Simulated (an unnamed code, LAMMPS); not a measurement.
**Forces and charges in glassy 55SiO2-9Al2O3-9FeO-9MgO-14CaO-5Na2O (mol %) (63 atoms)**

What does DFT give for glassy 55SiO2-9Al2O3-9FeO-9MgO-14CaO-5Na2O (mol %) (63 atoms) as built?

Calculated with the unnamed code; Kohn-Sham DFT, PBE, PAW (set soft_2), plane waves.

## (1) Starting point

The cell holds 63 atoms: 12 Si, 4 Al, 2 Fe, 2 Mg, 3 Ca, 2 Na and 38 O. Its edges and angles: a = 9.258 Å, b = 9.258 Å, c = 9.258 Å, α = 90.0°, β = 90.0°, γ = 90.0°. 63 atoms (12 Si, 4 Al, 2 Fe, 2 Mg, 3 Ca, 2 Na, 38 O) placed at random at 2.67 g/cm³, melted at 3000 K for 20 ps at fixed volume with the Buckingham and Coulomb pair potential of Guillot and Sator (Geochim. Cosmochim. Acta 71, 1249 (2007)) with the boron terms of Wang et al. (J. Non-Cryst. Solids 498, 294 (2018)). Quenched from 3000 K to 300 K at 300 K/ps and fixed volume, held 10 ps at zero pressure.

Before any run, some limits are plain. The quench rate of 300 K/ps is orders of magnitude faster than experiment, which tends to freeze in extra defects. The starting topology of bonds comes from the classical model, and needn't be the one that DFT or experiment would give. Without a Hubbard term or exact exchange, open shells on Fe are likely too delocalised.

## (2) The classical run that made the cell

A classical potential supplies the starting structure, since it reaches far longer times than DFT.

This step: classical MD, Buckingham and Coulomb pair potential of Guillot and Sator (Geochim. Cosmochim. Acta 71, 1249 (2007)) with the boron terms of Wang et al. (J. Non-Cryst. Solids 498, 294 (2018)) (LAMMPS 22 Jul 2025 - Update 4).

The input, in.lmp:

```
# melt-quench of Si12Al4Fe2Mg2Ca3Na2O38
units metal
atom_style charge
boundary p p p
region box block 0 9.5007 0 9.5007 0 9.5007
create_box 7 box
mass 1 28.0850   # Si
mass 2 26.9815   # Al
mass 3 55.8450   # Fe
mass 4 24.3050   # Mg
mass 5 40.0780   # Ca
mass 6 22.9898   # Na
mass 7 15.9990   # O
create_atoms 1 random 12 554044 NULL overlap 1.5 maxtry 2000
create_atoms 2 random 4 554051 NULL overlap 1.5 maxtry 2000
create_atoms 3 random 2 554058 NULL overlap 1.5 maxtry 2000
create_atoms 4 random 2 554065 NULL overlap 1.5 maxtry 2000
create_atoms 5 random 3 554072 NULL overlap 1.5 maxtry 2000
create_atoms 6 random 2 554079 NULL overlap 1.5 maxtry 2000
create_atoms 7 random 38 554086 NULL overlap 1.5 maxtry 2000
pair_style buck/coul/long 9.0
pair_coeff * * 0.0 1.0 0.0
pair_coeff 1 7 50306.10 0.161 46.2978   # Si-O
pair_coeff 2 7 28538.42 0.172 34.5778   # Al-O
pair_coeff 3 7 13032.93 0.19 0   # Fe-O
pair_coeff 4 7 32652.64 0.178 27.281   # Mg-O
pair_coeff 5 7 155667.70 0.178 42.2597   # Ca-O
pair_coeff 6 7 120303.80 0.17 0   # Na-O
pair_coeff 7 7 9022.79 0.265 85.0921   # O-O
set type 1 charge 1.89
set type 2 charge 1.4175
set type 3 charge 0.945
set type 4 charge 0.945
set type 5 charge 0.945
# [... 23 lines left out ...]
fix md all nvt temp 3000 300 0.1
run 9000 post no
unfix md
thermo 3333
fix md all npt temp 300 300 0.1 iso 0 0 1
run 10000 post no
unfix md
write_dump all custom glass.dump id type xs ys zs modify sort id
```

Command:

```console
$ lmp -in in.lmp -log none -nocite
```

Numbers of over 12 decimals in the logs are rounded to 6 here.

Output:

```text
LAMMPS (22 Jul 2025 - Update 4)
Created orthogonal box = (0 0 0) to (9.5007 9.5007 9.5007)
Created 12 atoms
Created 4 atoms
Created 2 atoms
Created 2 atoms
Created 3 atoms
Created 2 atoms
Created 38 atoms
PPPM initialization ...
  G vector (1/distance) = 0.32743202
  grid = 8 8 8
  estimated relative force accuracy = 6.2837585e-05
   Step          Time           Temp          PotEng         Press         Density
         0   0              0             -0.8739881      1040779.3      2.6710331
        88   0.088          0             -9.3902143     -23232.93       2.6710331
88 steps with 63 atoms
Minimization stats:
[... 18 lines left out ...]
[... 1 line left out ...]
20000 steps with 63 atoms
   Step          Time           Temp          PotEng         Press         Density
[... 12 lines left out ...]
9000 steps with 63 atoms
   Step          Time           Temp          PotEng         Press         Density
[... 1 line left out ...]
     33330   33.33          315.54332     -9.4546151     -6320.9339      2.905213
     36663   36.663         252.66693     -9.4520965     -3441.0744      2.9181268
     39996   39.996         258.14748     -9.4520032      3778.8325      2.881711
     40000   40             241.16233     -9.4498921      6664.0654      2.886548
10000 steps with 63 atoms
```

## (3) Plane-wave single point

One self-consistent run at the given positions yields energy and forces.

The input, input.yaml:

```yaml
crystal:
  lattice:
    - [9.25811, 0.0, 0.0]
    - [0.0, 9.25811, 0.0]
    - [0.0, 0.0, 9.25811]
  atoms:
    - { symbol: Si, position: [0.4744, 0.90952, 0.80318] }
    - { symbol: Si, position: [0.37167, 0.32435, 0.62907] }
    - { symbol: Si, position: [0.5428, 0.06978, 0.54484] }
    - { symbol: Si, position: [0.37535, 0.48783, 0.334] }
    - { symbol: Si, position: [0.61918, 0.4313, 0.09398] }
    - { symbol: Si, position: [0.1503, 0.00722, 0.84811] }
    - { symbol: Si, position: [0.22972, 0.7437, 0.49823] }
    - { symbol: Si, position: [0.80904, 0.26145, 0.57271] }
    - { symbol: Si, position: [0.93134, 0.78863, 0.35143] }
    - { symbol: Si, position: [0.5688, 0.08302, 0.06845] }
    - { symbol: Si, position: [0.93568, 0.8682, 0.02857] }
    - { symbol: Si, position: [0.50705, 0.57754, 0.80685] }
    - { symbol: Al, position: [0.32535, 0.00096, 0.28149] }
    - { symbol: Al, position: [0.05668, 0.14904, 0.11182] }
    - { symbol: Al, position: [0.09378, 0.30293, 0.33702] }
    - { symbol: Al, position: [0.76286, 0.58794, 0.56009] }
    - { symbol: Fe, position: [0.9583, 0.52337, 0.14766], spin: -4.0 }
    - { symbol: Fe, position: [0.26303, 0.7284, 0.01101], spin: -4.0 }
    - { symbol: Mg, position: [0.02232, 0.70603, 0.78646] }
    - { symbol: Mg, position: [0.1011, 0.0674, 0.50348] }
    - { symbol: Ca, position: [0.80182, 0.14442, 0.27831] }
    - { symbol: Ca, position: [0.55862, 0.77858, 0.31326] }
    - { symbol: Ca, position: [0.05146, 0.37912, 0.78381] }
    - { symbol: Na, position: [0.29054, 0.35066, 0.02242] }
    - { symbol: Na, position: [0.77812, 0.98851, 0.73989] }
    - { symbol: O, position: [0.33555, 0.83966, 0.18997] }
    - { symbol: O, position: [0.31959, 0.97957, 0.8055] }
    - { symbol: O, position: [0.39789, 0.0994, 0.11139] }
    - { symbol: O, position: [0.07463, 0.71684, 0.42362] }
    - { symbol: O, position: [0.74555, 0.50847, 0.16693] }
    - { symbol: O, position: [0.47269, 0.07384, 0.38786] }
    - { symbol: O, position: [0.92702, 0.57029, 0.65747] }
    - { symbol: O, position: [0.70553, 0.12947, 0.5215] }
    - { symbol: O, position: [0.91584, 0.03483, 0.06434] }
    - { symbol: O, position: [0.58557, 0.48004, 0.93177] }
    - { symbol: O, position: [0.10396, 0.87345, 0.96471] }
    - { symbol: O, position: [0.35276, 0.6378, 0.42337] }
    - { symbol: O, position: [0.17502, 0.1328, 0.28617] }
    - { symbol: O, position: [0.93471, 0.95843, 0.38922] }
    - { symbol: O, position: [0.12436, 0.15895, 0.93759] }
    - { symbol: O, position: [0.63273, 0.24334, 0.09163] }
    - { symbol: O, position: [0.98624, 0.30342, 0.18744] }
    - { symbol: O, position: [0.94818, 0.76653, 0.17502] }
    - { symbol: O, position: [0.47064, 0.48002, 0.18739] }
    - { symbol: O, position: [0.2106, 0.44048, 0.28294] }
    - { symbol: O, position: [0.78353, 0.71863, 0.41791] }
    - { symbol: O, position: [0.84196, 0.24833, 0.74247] }
    - { symbol: O, position: [0.10404, 0.5619, 0.96136] }
    - { symbol: O, position: [0.85357, 0.79735, 0.90291] }
    - { symbol: O, position: [0.64264, 0.96674, 0.16987] }
    - { symbol: O, position: [0.53922, 0.91441, 0.63809] }
    - { symbol: O, position: [0.72825, 0.40619, 0.5102] }
    - { symbol: O, position: [0.47695, 0.19174, 0.65144] }
    - { symbol: O, position: [0.26272, 0.91219, 0.46008] }
    - { symbol: O, position: [0.62518, 0.61743, 0.68497] }
    - { symbol: O, position: [0.20408, 0.72385, 0.6716] }
    - { symbol: O, position: [0.20937, 0.27108, 0.61541] }
    - { symbol: O, position: [0.96214, 0.25875, 0.47515] }
    - { symbol: O, position: [0.41843, 0.37796, 0.46305] }
    - { symbol: O, position: [0.57248, 0.01092, 0.91122] }
    - { symbol: O, position: [0.4606, 0.74422, 0.87259] }
    - { symbol: O, position: [0.05081, 0.00344, 0.70374] }
    - { symbol: O, position: [0.38417, 0.46712, 0.73672] }
magnetization:
  spin_polarized: true
kpoints:
  mp_grid: { grid: [2, 2, 2] }
hamiltonian:
  xc: pbe
scf:
  occupations: { method: fermi_dirac, width: 0.025 }
  lower_state_search: "off"
output:
  forces: true
  stress: true
  populations: true
  dos:
    method: { smearing: { sigma: 0.15 } }
    de: 0.1
    projected: { site_lists: { Al: [Al], Ca: [Ca], Fe: [Fe], Mg: [Mg], Na: [Na] } }
  eigenvalues: true
  write_density: true
  write_potential: true
  volumetric_format: npy
```

Command:

```console
$ dft run input.yaml --threads 8 --pin off --max-ram 15872MiB --backend cpu --events-out ev --progress --plain --runs-dir out
```

Output:

```text
Engine: dft, aarch64-unknown-linux-gnu
Pseudopotentials: kind: paw
Pseudopotential: Si, paw, valence charge 4, recommended cutoff 420 eV (normal), Si.paw
Pseudopotential: Al, paw, valence charge 3, recommended cutoff 420 eV (normal), Al.paw
Pseudopotential: Fe, paw, valence charge 16, recommended cutoff 420 eV (normal), Fe.paw
Pseudopotential: Mg, paw, valence charge 10, recommended cutoff 420 eV (normal), Mg.paw
Pseudopotential: Ca, paw, valence charge 10, recommended cutoff 420 eV (normal), Ca.paw
Pseudopotential: Na, paw, valence charge 9, recommended cutoff 420 eV (normal), Na.paw
Pseudopotential: O, paw, valence charge 6, recommended cutoff 420 eV (normal), O.paw
Functional definition: PBE
  parameter kappa = 0.804
  parameter beta = 0.066725
  exchange = pbe_x(kappa = kappa, mu = beta*pi^2/3)
  correlation = pbe_c(beta = beta)
Crystal: 63 atoms, lattice volume = 793.537 Å³
Basis set: ecut = 420 eV, 15515 PW (Γ), exchange–correlation on 128×128×128 points (8 copies of the dense FFT grid, shifted against one another)
Bands: 261, of which v1, the nominal top of the filled ones, is band 194 counted from 1 (193 counted from 0)
Symmetry: 1 space group operations
Space group: P1 (ITA 1), of the structure as read, at distance tolerance 9.3e-5 Å
Magnetic group: BNS 1.1 (UNI 1), of the structure as read, at distance tolerance 9.3e-5 Å
k-points: 8
Non-local potential: Si, projectors of the file, l = 0: 2, l = 1: 2, l = 2: 2
Non-local potential: Al, projectors of the file, l = 0: 2, l = 1: 2, l = 2: 1
Non-local potential: Fe, projectors of the file, l = 0: 3, l = 1: 2, l = 2: 3, l = 3: 1
Non-local potential: Mg, projectors of the file, l = 0: 3, l = 1: 2, l = 2: 1
Non-local potential: Ca, projectors of the file, l = 0: 3, l = 1: 2, l = 2: 2
Non-local potential: Na, projectors of the file, l = 0: 3, l = 1: 2, l = 2: 1
Non-local potential: O, projectors of the file, l = 0: 2, l = 1: 2, l = 2: 1
PAW form: soft (Blöchl's): semilocal exchange-correlation on the pseudo side does not see the compensation charge
PAW one-centre angular grid: Si, 110 points (default); XC on 64 Gauss nodes
PAW one-centre angular grid: Al, 110 points (default); XC on 64 Gauss nodes
PAW one-centre angular grid: Fe, 590 points (default); XC on 64 Gauss nodes
PAW one-centre angular grid: Mg, 110 points (default); XC on 64 Gauss nodes
PAW one-centre angular grid: Ca, 110 points (default); XC on 64 Gauss nodes
PAW one-centre angular grid: Na, 110 points (default); XC on 64 Gauss nodes
PAW one-centre angular grid: O, 110 points (default); XC on 64 Gauss nodes
Initial density: superposition of atomic densities (chi_scale 0.1, normalization cell, long waves kept (reshape's long-wave potential 0.81 eV rms))
Starting moments: Σ|m| = 8 μB on 2 of 63 sites
Initial wavefunctions: pseudopotential atomic-orbital guess
Functional: x = pbe(κ = 0.804, μ = 0.219515), c = pbe(β = 0.066725)
SCF iter   1: F=—  HF=-52711.157348 eV  |F-HF|=—  |Δ(HF+E_count)|=         —  Δρ=1.85e-1 (↑1.85e-1 ↓6.38e-2)  dr2=6.63e2  dr2_m=3.84e1  M=-0.011 μB ∫|m|=0.525 μB  β_m=0.30  ethr=3.10e-3  ⟨swp⟩=7.4  Hψ=19848  notcnv=0  defer=671
preconditioner: auto → Resta (q_TF=auto, 2.422 Å⁻¹)  ε∞=3.8  [insulator: Δε(μ)=0.139 eV  Ē_g=13.965 eV  σ=0.025 eV  W_gap=0.88  n_scr=178 (ndim 8)  ℏωp=23.4 eV  f_vac=0.016  D(μ)=7.23/eV (n_scr^D=26)  ε∞_Penn≈3.8]
spin=Collinear: Resta preconditioning applied to the charge; magnetization (m = ρ↑ − ρ↓) channel mixes plain (no charge-response kernel on spin).
SCF iter   2: F=—  HF=-52700.601186 eV  |F-HF|=—  |Δ(HF+E_count)|=    1.06e1  Δρ=2.18e-1 (↑8.84e-2 ↓2.18e-1)  dr2=1.14e3  dr2_m=3.89e1  M=-0.167 μB ∫|m|=0.643 μB  β_m=0.30  ethr=3.10e-3  ⟨swp⟩=5.6  Hψ=11697  notcnv=0  defer=888
preconditioner: auto → Kerker (q_TF=auto, 2.422 Å⁻¹)  [metal: Δε(μ)=0.007 eV  Ē_g=13.928 eV  σ=0.025 eV  W_gap=0.07  n_scr=178 (ndim 8)  ℏωp=22.8 eV  f_vac=0.019  D(μ)=41.39/eV (n_scr^D=388)]
spin=Collinear: Kerker preconditioning applied to the charge; magnetization (m = ρ↑ − ρ↓) channel mixes plain (no charge-response kernel on spin).
SCF iter   3: F=—  HF=-52648.825374 eV  |F-HF|=—  |Δ(HF+E_count)|=    5.18e1  Δρ=4.91e-2 (↑4.91e-2 ↓3.22e-2)  dr2=5.85e1  dr2_m=2.68e0  M=-8.000 μB ∫|m|=8.074 μB  β_m=0.30  ethr=3.10e-3  ⟨swp⟩=3.9  Hψ=8508  notcnv=0  defer=837
Mixer restart at iter 3: flushing history
spin-set hold released at iteration 3 (the charge has settled, or the pull on large starting moments outlasts its swing): the magnetisation degrees of freedom join the quasi-Newton model from the next iteration; the mixer history was flushed
SCF iter   4: F=—  HF=-52645.569784 eV  |F-HF|=—  |Δ(HF+E_count)|=    3.26e0  Δρ=7.25e-2 (↑7.25e-2 ↓2.72e-2)  dr2=8.86e1  dr2_m=6.53e0  M=-6.936 μB ∫|m|=7.022 μB  β_m=0.27  ethr=3.10e-3  ⟨swp⟩=2.5  Hψ=7935  notcnv=0  defer=962
SCF iter   5: F=—  HF=-52642.749734 eV  |F-HF|=—  |Δ(HF+E_count)|=    2.82e0  Δρ=4.43e-2 (↑4.43e-2 ↓1.93e-2)  dr2=4.10e1  dr2_m=2.42e0  M=-8.000 μB ∫|m|=8.089 μB  β_m=0.26  ethr=3.10e-3  ⟨swp⟩=2.6  Hψ=8020  notcnv=0  defer=965
SCF iter   6: F=—  HF=-52639.654650 eV  |F-HF|=—  |Δ(HF+E_count)|=    3.10e0  Δρ=3.76e-2 (↑3.76e-2 ↓1.26e-2)  dr2=2.86e1  dr2_m=1.94e0  M=-8.000 μB ∫|m|=8.105 μB  β_m=0.26  ethr=3.10e-3  ⟨swp⟩=2.7  Hψ=3586  notcnv=0  defer=965
SCF iter   7: F=—  HF=-52637.503256 eV  |F-HF|=—  |Δ(HF+E_count)|=    2.15e0  Δρ=1.74e-2 (↑1.74e-2 ↓8.23e-3)  dr2=1.03e1  dr2_m=3.94e-1  M=-8.000 μB ∫|m|=8.102 μB  β_m=0.42  ethr=3.10e-3  ⟨swp⟩=2.4  Hψ=4943  notcnv=0  defer=954
SCF iter   8: F=—  HF=-52637.263608 eV  |F-HF|=—  |Δ(HF+E_count)|=   2.40e-1  Δρ=5.09e-2 (↑5.09e-2 ↓3.69e-3)  dr2=2.85e1  dr2_m=4.79e0  M=-8.000 μB ∫|m|=8.088 μB  β_m=0.71  ethr=2.66e-3  ⟨swp⟩=3.9  Hψ=6641  notcnv=0  defer=939  recentre
SCF iter   9: F=—  HF=-52636.810803 eV  |F-HF|=—  |Δ(HF+E_count)|=   4.53e-1  Δρ=3.78e-2 (↑3.78e-2 ↓6.42e-3)  dr2=2.04e1  dr2_m=2.20e0  M=-8.000 μB ∫|m|=8.089 μB  β_m=0.85  ethr=2.66e-3  ⟨swp⟩=2.2  Hψ=4605  notcnv=0  defer=948
[...]
preconditioner: auto → Resta (q_TF=auto, 2.422 Å⁻¹)  ε∞=3.5  [insulator: Δε(μ)=0.258 eV  Ē_g=15.579 eV  σ=0.025 eV  W_gap=0.99  n_scr=178 (ndim 8)  ℏωp=24.5 eV  f_vac=0.089  D(μ)=0.42/eV (n_scr^D=0)  ε∞_Penn≈3.5]
spin=Collinear: Resta preconditioning applied to the charge; magnetization (m = ρ↑ − ρ↓) channel mixes plain (no charge-response kernel on spin).
[...]
SCF iter  42: F=—  HF=-52635.871044 eV  |F-HF|=—  |Δ(HF+E_count)|=   5.12e-4  Δρ=2.97e-4 (↑2.97e-4 ↓1.11e-5)  dr2=4.26e-4  dr2_m=1.61e-4  M=-8.000 μB ∫|m|=8.102 μB  β_m=0.93  ethr=1.68e-7  ⟨swp⟩=2.0  Hψ=6305  notcnv=0  defer=958
SCF iter  43: F=—  HF=-52635.871457 eV  |F-HF|=—  |Δ(HF+E_count)|=   4.13e-4  Δρ=1.24e-4 (↑1.24e-4 ↓2.00e-5)  dr2=8.91e-5  dr2_m=2.76e-5  M=-8.000 μB ∫|m|=8.103 μB  β_m=0.96  ethr=1.10e-7  ⟨swp⟩=3.0  Hψ=6367  notcnv=0  defer=958
SCF iter  44: F=—  HF=-52635.873076 eV  |F-HF|=—  |Δ(HF+E_count)|=   1.62e-3  Δρ=8.18e-5 (↑8.18e-5 ↓3.46e-5)  dr2=6.88e-5  dr2_m=8.87e-6  M=-8.000 μB ∫|m|=8.104 μB  β_m=0.84  ethr=2.30e-8  ⟨swp⟩=3.0  Hψ=9340  notcnv=0  defer=958
SCF iter  45: F=—  HF=-52635.873068 eV  |F-HF|=—  |Δ(HF+E_count)|=   7.71e-6  Δρ=3.43e-5 (↑3.43e-5 ↓1.39e-5)  dr2=9.25e-6  dr2_m=1.61e-6  M=-8.000 μB ∫|m|=8.104 μB  β_m=0.82  ethr=1.77e-8  ⟨swp⟩=2.0  Hψ=6387  notcnv=0  defer=958
SCF iter  46: F=—  HF=-52635.873075 eV  |F-HF|=—  |Δ(HF+E_count)|=   6.24e-6  Δρ=3.18e-5 (↑3.18e-5 ↓1.60e-5)  dr2=1.51e-5  dr2_m=8.97e-7  M=-8.000 μB ∫|m|=8.104 μB  β_m=0.82  ethr=2.38e-9  ⟨swp⟩=2.6  Hψ=6339  notcnv=0  defer=958
SCF iter  47: F=—  HF=-52635.873075 eV  |F-HF|=—  |Δ(HF+E_count)|=   9.35e-8  Δρ=3.13e-5 (↑3.13e-5 ↓1.17e-5)  dr2=1.24e-5  dr2_m=1.24e-6  M=-8.000 μB ∫|m|=8.104 μB  β_m=0.61  ethr=2.38e-9  ⟨swp⟩=2.0  Hψ=6330  notcnv=0  defer=958
SCF iter  48: F=—  HF=-52635.873074 eV  |F-HF|=—  |Δ(HF+E_count)|=   1.06e-6  Δρ=9.24e-6 (↑9.24e-6 ↓4.38e-6)  dr2=6.32e-7  dr2_m=1.27e-7  M=-8.000 μB ∫|m|=8.104 μB  β_m=0.80  ethr=2.38e-9  ⟨swp⟩=2.0  Hψ=6322  notcnv=0  defer=958
SCF iter  49: F=—  HF=-52635.873074 eV  |F-HF|=—  |Δ(HF+E_count)|=   1.08e-7  Δρ=9.23e-6 (↑9.23e-6 ↓2.13e-6)  dr2=7.53e-7  dr2_m=1.23e-7  M=-8.000 μB ∫|m|=8.104 μB  β_m=0.80  ethr=1.63e-10  ⟨swp⟩=2.0  Hψ=6330  notcnv=0  defer=958
SCF iter  50: F=—  HF=-52635.873074 eV  |F-HF|=—  |Δ(HF+E_count)|=   1.73e-7  Δρ=6.61e-6 (↑6.61e-6 ↓3.67e-6)  dr2=5.34e-7  dr2_m=4.14e-8  M=-8.000 μB ∫|m|=8.104 μB  β_m=0.65  ethr=1.63e-10  ⟨swp⟩=2.0  Hψ=6330  notcnv=0  defer=958
SCF iter  51: F=-52635.873074 eV  HF=-52635.873074 eV  |F-HF|=2.05e-8  |Δ(HF+E_count)|=   1.00e-9  Δρ=3.04e-6 (↑3.04e-6 ↓1.07e-6)  dr2=5.28e-8  dr2_m=1.37e-8  M=-8.000 μB ∫|m|=8.104 μB  ethr=2.58e-11  ⟨swp⟩=19.2  Hψ=38871  notcnv=0
SCF 1 converged in 51 iterations: F = -52635.873074 eV  dr2 = 5.28e-8
  greatest PAW one-centre occupation: 1.005 electrons in one spin orbital (limit 2), on the Fe atom at site 17 (counted from 0), in its partial waves of l = 1
SCF converged after 51 iterations
Magnetization: -8.0000 μB (190.0000 up, 198.0000 down)
Absolute magnetization: 8.1044 μB (∫|ρ↑−ρ↓|, with the PAW one-centre terms)
Spin contamination: 0.0239 ħ² per cell (⟨S²⟩ above its minimum at these occupations)
Per-site moments (μB) at R_I (Å): [(-0.000223606, 0.648984), (-1.5450837056053858e-5, 0.652247), (-2.79133168928281e-5, 0.656759), (-0.000270479, 0.667842), (-0.00243335, 0.630376), [...]
Free energy (F): -52635.873074 eV
Harris-Foulkes:  -52635.873074 eV  (|F-HF|=2.05e-8)
Internal energy: -52635.869160 eV  (E = F + TS)
E sigma→0 (E₀):  -52635.871117 eV
Entropy (-TS):   -0.003914 eV (-0.062 meV/atom)
Fermi energy:    6.552655 eV
--- Per-component energies (eV) ---
  E_band       = -3100.533337
  E_kinetic    = 9315.094043
  E_local      = -32579.027974  (includes V_loc(G=0)·N_el)
  E_nonlocal   = 3229.450239
  E_hartree    = 12297.296783
  E_xc         = -4436.676544
  E_vxc        = -5283.786001  (∫ρ·V_xc dr)
  E_paw        = -20488.112636  (= ΣΔE_a)
  E_vpaw       = -2376.944568  (= ΣTr[D̂ρ^β])
  E_aug_tail   = 0.097740  (compensation charges beyond the density's cutoff)
  E_ewald      = -19973.990811
  E_smearing   = -0.003914  (= −TS)
  E_closure    = 0.000000  (closes the sum)
  Σ components = -52635.873074   (vs F -52635.873074, Δ=0.00e0)
--- Forces (eV/Å), atoms counted from 1 ---
  atom   1  Si     0.04226457     0.34453018     1.24148617
  atom   2  Si    -0.40225226     1.63291368    -2.53956123
  atom   3  Si    -1.50332666     1.08067137    -0.46753821
  atom   4  Si    -2.64826105    -1.95834365     2.08831830
  atom   5  Si    -1.35043700    -2.62359204    -0.49393979
  atom   6  Si    -0.09308291     0.27888723    -2.78276542
  atom   7  Si    -1.51755198     0.99571655     2.55042281
  atom   8  Si     0.52483538     3.71447370     2.09932793
  atom   9  Si     1.39814084     1.32436612     1.83785978
  atom  10  Si    -3.83356379    -1.34687443     1.27985067
  atom  11  Si    -0.54661892    -0.70253251     0.87196213
  atom  12  Si     2.17911190     0.43080616    -2.25479518
  atom  13  Al     0.62356702     1.34478962    -0.37274709
  atom  14  Al     1.32994946    -1.20403886    -0.53176495
[...]
atom  62  O      0.28470320    -0.31641612     1.19246907
  atom  63  O     -0.11881691    -0.28760837     1.17989759
  max |Σ_I F_I| component: 7.22e-5 eV/Å
--- Stress (GPa, compression-positive) ---
        5.404995       0.190563       0.981944
        0.190525       1.344162       0.484879
        0.981980       0.484821       0.333714
  P = ⅓ Tr σ = 2.3610 GPa (23.610 kbar)
--- Band table (eV; the first three rows and the last of 16) ---
  k-point 0 ↑: bands = ["-79.4216", "-78.9489", "-68.3490", "-67.4551", [... 245 levels ...], "14.1525", "14.1990", "14.2837", "14.3714", "14.4609", "14.5178", "14.5959", "14.7258", "14.7686", "14.8931", "14.9144", "15.0076"]
[...]
--- Löwdin populations: 63 sites ---
  site symbol       q [e]    m [muB]
     0     Si      2.2394    -0.0004
     1     Si      2.2919    -0.0001
     2     Si      2.3015    -0.0001
[...]
62      O      6.7844    -0.0009
  spilling = 0.011266 (of n_electrons = 388.000000)
```

The job ended after 2.4 min (8 threads of Arm Neoverse V2, shared host; peak memory 7.6 GiB; 18 min of CPU time).

In the SCF lines HF is the Harris–Foulkes energy and dr2 the Hartree energy of the density residual, in eV; the loop may stop once dr2 is under the threshold and the program's other checks hold. Hψ counts applications of the Hamiltonian.

The run gave:

| Quantity | Value |
| --- | --- |
| free energy | -52635.8731 eV |
| free energy per atom | -835.4900 eV/atom |
| SCF cycles | 51 |
| pressure | 2.361 GPa |
| r.m.s. force component | 1.213 eV/Å |
| longest force | 4.299 eV/Å |
| Fermi energy | 6.553 eV |
| gap (highest filled to lowest empty level) | 0.2033 eV |
| total moment | -8 μB |
| absolute moment | 8.104 μB |
| spilling of the projection | 0.01127 |

[end of part 1 of 2]

[Logs are printed without paths, hosts, clocks, repeated set-up lines and the standing remarks that a program may print on its own settings, such as how far it seeks lower states.]

[Hosts, paths, dates, database ids (printed as entryN), source tags and the programs' standing remarks are cut or masked in the printed files.]
